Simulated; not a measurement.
# Charge state +1 of Ni_Al in Al2O3 (R-3c), part 2 of 2

Wanted: the geometry of Ni_Al at charge +1 in Al2O3 (R-3c), and the states that it brings. We take a cell of 80 host atoms with 1 Al taken out and 1 Ni put in.

Plane-wave PAW DFT, PBEsol; relaxation and single points of a defect supercell at fixed charge in a uniform background.

So far: Starting point; Relaxation, PBEsol.

**3. Single point on the relaxed structure**

Level of this step: plane-wave PAW DFT, PBEsol; single point of a charged defect supercell on the structure relaxed with PBEsol; PAW set soft_1.

The relaxed structure is kept and the sampling changed to a 2×2×2 shifted mesh. This run also reports how far each state near the gap is spread, and the spin density at the nuclei.

The sampling is now a 2×2×2 shifted mesh.

qp1_M2.point/input.yaml

```yaml
crystal:
  checkpoint: "../qp1_M2.relax.run"
  host: checkpoint
total_charge: 1
basis:
  ecutwfc: 420
  xc_grid: 2
hamiltonian:
  xc: pbesol
  pseudopotentials: { kind: paw, paw: { folder: soft_1 }, xc_functional: pbe }
kpoints:
  mp_grid: { grid: [2, 2, 2], shift: [0.5, 0.5, 0.5] }
magnetization:
  spin_polarized: true
  initial_magnetization: 2
  spin_locking: { lock_magnetization: hard }
scf:
  occupations: { method: fermi_dirac, width: 0.01 }
  max_iter: 80
output:
  forces: true
  eigenvalues: true
  charged_corrections:
    epsilon: [3.29, 3.29, 3.26]
    static_epsilon: [9.66, 9.66, 11.75]
    defect_position: [0.426023, 0.426023, 0.426023]
  eigenstates: { localisation: true }
  populations: true
  efg: {}
checkpoint:
  read: "../qp1_M2.relax.run"
  write: "../qp1_M2.point.run"
  compress: false
  write_wavefunctions: false
  write_every: 100000
```

Command:

```sh
$ dft run input.yaml --threads 4 --pin off --max-ram 15073MiB --backend cpu --events-out ev --progress --plain --runs-dir out
```

Numbers of over 12 decimals in the logs are rounded to 6 here.

What it wrote:

```text
[...]
crystal.checkpoint: the structure is that of <dir>, a `relax` run, at its step 12: its result, under pbesol at a charge of 1 e; 80 atoms read, 1 with a starting moment; crystal.structure_sha256 for this input is
[...]
Crystal: 80 atoms, lattice volume = 684.717 Å³
Basis set: ecut = 420 eV, 13355 PW (Γ), exchange–correlation on 144×144×144 points (8 copies of the dense FFT grid, shifted against one another)
Bands: 280, of which v1, the nominal top of the filled ones, is band 199 counted from 1 (198 counted from 0)
Symmetry: 1 space group operations
[...]
k-points: 4 of 8 (time reversal used)
[...]
Stability of the state it starts from, as read at its close in the collinear treatment: not read negative (Ritz values of 1 − χ₀K, real part plus size of imaginary part, from 0.88 to 1.3, by its mixing steps under no symmetry); [...]
Starting moments: Σ|m| = 2 μB on 1 of 80 sites; this step starts from the density that it was given
[...]
iter 1 solved again at ethr=3.78e-6 eV; its pass at ethr=3.10e-3 eV (dr2=1.50e-2 eV) is discarded
[...]
SCF iter  10: F=-49113.215114 eV  HF=-49113.215114 eV  |F-HF|=2.62e-8  |Δ(HF+E_count)|=   7.80e-9  Δρ=1.76e-6 (↑1.30e-6 ↓1.76e-6)  dr2=3.94e-8  dr2_m=4.40e-9  M=2.000 μB ∫|m|=2.205 μB  ethr=2.51e-11  ⟨swp⟩=10.2  Hψ=9120  notcnv=0
SCF 1 converged in 10 iterations: F = -49113.215114 eV  dr2 = 3.94e-8
[...]
SCF converged after 10 iterations
[...]
Magnetization: 2.0000 μB (200.0000 up, 198.0000 down)
Absolute magnetization: 2.2078 μB (∫|ρ↑−ρ↓|, with the PAW one-centre terms)
[...]
Per-site moments (μB) at R_I (Å): [(-0.000178072, 0.761694), (1.060425, 0.771973), (4.5394612671710206e-5, 0.766819), [... 77 left out ...]
Free energy (F): -49113.215114 eV
[...]
Internal energy: -49113.215026 eV  (E = F + TS)
E sigma→0 (E₀):  -49113.215070 eV
Entropy (-TS):   -0.000088 eV (-0.001 meV/atom)
Fermi energy:    8.162115 (↑ 8.688868, ↓ 7.703794) eV
[...]
--- Forces (eV/Å), atoms counted from 1 ---
  atom   1  Al    -0.03501742     0.00842900    -0.01470655
  atom   2  Ni     0.01903687    -0.05457794     0.02370624
  [... 15 atoms left out ...]
  atom  18  O      0.00428737     0.01057744     0.00806836
  [... 1 atom left out ...]
  atom  20  O      0.06174864     0.06236193    -0.00543140
  [... 4 atoms left out ...]
  atom  25  O     -0.02054120     0.01367445    -0.02049677
  atom  26  O     -0.06059042    -0.01231549     0.07649749
  [... 6 atoms left out ...]
  atom  33  Al    -0.00931866     0.02866026     0.02494602
  [... 13 atoms left out ...]
  atom  47  O     -0.00821675    -0.02043037    -0.01329805
  [... 1 atom left out ...]
  atom  49  O      0.00909887     0.05839552     0.03454666
  [... 3 atoms left out ...]
  atom  53  Al    -0.01523039    -0.02742900     0.05477290
  [... 27 atoms left out ...]
  max |Σ_I F_I| component: 2.38e-5 eV/Å
--- PAW observables at the nuclei: V_zz in 10²¹ V/m², potentials from the cell's mean, atoms counted from 1 ---
  atom   1  Al V_zz =    +0.943852   η = 0.1853   by run symmetry: allowed
            electrostatic potential = -1231.469912 V   contact ρ = 10081.740449 e/Å³   contact ρ_s (e/Å³): all electrons -0.011513, valence -0.011667
  atom   2  Ni V_zz =    +4.796786   η = 0.6009   by run symmetry: allowed
[...]
atom  18  O  V_zz =    -5.049161   η = 0.8616   by run symmetry: allowed
[...]
atom  20  O  V_zz =   +10.577812   η = 0.4485   by run symmetry: allowed
[...]
atom  25  O  V_zz =    +5.105424   η = 0.8526   by run symmetry: allowed
[...]
atom  26  O  V_zz =    +4.476191   η = 0.7977   by run symmetry: allowed
[...]
atom  33  Al V_zz =    +0.488325   η = 0.3442   by run symmetry: allowed
[...]
atom  47  O  V_zz =    +9.178223   η = 0.5600   by run symmetry: allowed
[...]
atom  49  O  V_zz =    -6.310697   η = 0.9278   by run symmetry: allowed
[...]
atom  53  Al V_zz =    +0.486894   η = 0.8206   by run symmetry: allowed
[...]
F Makov-Payne    = n/a  (the rows are of the electrons' constant alone; dft place-levels tells what screens the charge)
[...]
--- Band table (eV; the first three rows and the last of 8) ---
[...]
[... further k-points left out ...]
--- Löwdin populations: 80 sites ---
  site symbol       q [e]    m [muB]
     0     Al      1.7639    -0.0011
     1     Ni     16.6357     1.0029
  [... 15 atoms left out ...]
    17      O      6.7375     0.1267
  [... 1 atom left out ...]
    19      O      6.6726    -0.0206
  [... 4 atoms left out ...]
    24      O      6.7249     0.1441
    25      O      6.6527     0.3313
  [... 6 atoms left out ...]
    32     Al      1.7584    -0.0014
  [... 13 atoms left out ...]
    46      O      6.6725    -0.0276
  [... 1 atom left out ...]
    48      O      6.7070     0.2036
  [... 3 atoms left out ...]
    52     Al      1.7584    -0.0014
  [... 27 atoms left out ...]
  spilling = 0.007578 (of n_electrons = 398.000000)
```

Elapsed: 3 min, on 4 threads of Arm Neoverse V1, shared host; peak memory 4.1 GiB.

Reading the cycles: dr2 is the Hartree energy of the density residual (eV), the measure of convergence; HF is the Harris–Foulkes estimate of the energy, which meets the free energy F at convergence.

Under PBEsol at a 2×2×2 shifted mesh the largest force component on this structure is 0.08 eV/Å.

From eigenstates.tsv, first k-point; energies on the run's zero. The participation number counts the atoms that a state is spread over, of 80; bands count from 0.

```csv
spin,band,energy (eV),occupation,participation,largest share on,share
down,192,7.370,1.00,44.0,O56,0.04
down,193,7.384,1.00,37.6,O35,0.06
down,194,7.503,1.00,32.4,Ni2,0.11
down,195,7.553,1.00,45.2,Ni2,0.05
down,196,7.606,1.00,10.3,Ni2,0.26
down,197,7.621,1.00,10.9,Ni2,0.26
down,198,7.771,0.00,4.3,Ni2,0.43
down,199,9.458,0.00,3.3,Ni2,0.52
down,200,9.733,0.00,3.0,Ni2,0.55
down,201,13.993,0.00,79.5,O50,0.01
down,202,15.474,0.00,78.8,O50,0.02
up,194,7.364,1.00,38.6,O35,0.06
up,195,7.386,1.00,37.4,O17,0.06
up,196,7.407,1.00,30.2,O20,0.08
up,197,7.541,1.00,48.7,O40,0.03
up,198,7.545,1.00,49.1,O19,0.03
up,199,8.553,1.00,4.8,Ni2,0.39
up,200,8.843,0.00,4.3,Ni2,0.43
up,201,13.978,0.00,79.6,O50,0.01
up,202,15.458,0.00,78.8,O47,0.02
up,203,16.531,0.00,76.1,O40,0.02
up,204,16.629,0.00,74.9,Al52,0.02
```

Under PBEsol at the first k-point of a 2×2×2 shifted mesh, the highest filled state is spin up, spread over 5 of 80 atoms, and the lowest empty one, 0.78 eV below it, is spin down, spread over 4 of 80 atoms.

Valence electrons by atom (Löwdin), nearest atoms first, with the excess over far atoms of the same element, which can also hold differences between inequivalent host sites (the log counts sites from 0):

```csv
atom,distance from the centre (Å),electrons,excess
Ni2,0.05,16.636,-
O20,1.84,6.673,-0.095
O26,1.87,6.653,-0.115
O49,1.89,6.707,-0.060
O47,1.95,6.673,-0.095
O25,2.02,6.725,-0.042
O18,2.02,6.737,-0.030
Al1,2.68,1.764,0.026
```

The largest moments in the atoms' spheres: Ni2 1.06, O26 0.25, O49 0.15, O25 0.11, O18 0.10, O65 0.04 μB.

Isotropic hyperfine couplings from the contact spin densities (Fermi contact term with core polarisation, no dipolar part), the largest:

```csv
atom,isotope,distance from the centre (Å),contact spin density (e/Å³),A (MHz)
Ni2,61Ni,0.05,-1.66,49.3
O26,17O,1.87,0.562,-25.2
O49,17O,1.89,0.491,-22.1
O25,17O,2.02,0.414,-18.6
O18,17O,2.02,0.397,-17.8
Al41,27Al,3.25,-0.0362,-3.1
O20,17O,1.84,0.0552,-2.5
Al21,27Al,3.27,-0.0286,-2.5
Al63,27Al,2.83,-0.0227,-2.0
Al33,27Al,2.80,-0.0211,-1.8
```

From the caveats of place-levels on the PBEsol run of this state at a 2×2×2 shifted mesh, each cut to its opening words:

- charge +1 (2 μB): it parts from the run at its places by a charge that spreads by about 1.5 Å along one vector (1.4 Å or more is wide), by its potential at epsilon [3.29, 3.29, [...]
- charge +1 (2 μB): its moments are held at its close (magnetization.spin_locking), by a field of 0.391 eV a Bohr magneton, and its energy and levels are of the state that this [...]

**4. What came out**

| Item | Value |
| --- | --- |
| charge | +1 |
| total moment | 2.00 μB, locked in the input |
| energy over the lowest state of this charge, uncorrected | 1.24 eV |
| energy gained in the first finished relaxation of this state as set up | 2.05 eV, from the randomly displaced start |
| largest displacement from the ideal sites | 0.07 Å |
| neighbours of Ni2 | O 1.87, O 1.88, O 1.91, O 1.91, O 1.99, O 2.01 Å |
| correction by place-levels, image charge and alignment (PBEsol) | 0.31 eV |
| move of Ni2 off its site | 0.05 Å |
| highest filled state at the first k-point | spin up, spread over 5 of 80 atoms |
| lowest empty state at the first k-point | 0.78 eV below it, spin down, spread over 4 of 80 atoms |
| largest moment in an atom's sphere | 1.06 μB on Ni2 |
| largest contact hyperfine coupling | 49 MHz (61Ni, Ni2) |

What this shows: At charge +1 the cell relaxes by 2.05 eV from its start (a figure that depends in part on that start) in its first finished relaxation; after the last one (PBEsol) atoms stand up to 0.07 Å from the ideal sites; at the first k-point the highest filled state is spread over 5 of 80 atoms and the lowest empty one lies 0.78 eV below it. place-levels (PBEsol) holds charge +1 at 0 μB (lowest), 2 μB (1.22 eV over the lowest) and 4 μB (2.03 eV over the lowest), and puts (+1/0) at 1.36 eV above the valence top, with a gap of 6.04 eV. Another run of this charge, with another spin or start, lies 1.24 eV lower under PBEsol at a 2×2×2 shifted mesh, so this is not the ground state. The energy fell by 2.052 eV from the randomly displaced start; against the sites as typed, O25 ends farthest off, by 0.07 Å, once the mean shift is taken out. Keep in mind: PBEsol makes the gap too small and tends to spread out bound carriers.

[Logs are printed without paths, hosts, clocks, repeated set-up lines and the standing remarks that a program may print on its own settings, such as how far it seeks lower states.]

[Hosts, paths, dates, database ids (printed as entryN), source tags and the programs' standing remarks are cut or masked in the printed files.]

[A defect's name tells the site on which it was built; relaxed atoms can leave that site.]

[For some hosts the program warned that the k-mesh of the response run may be too coarse for force constants and the static dielectric constant; such warnings are not shown here.]
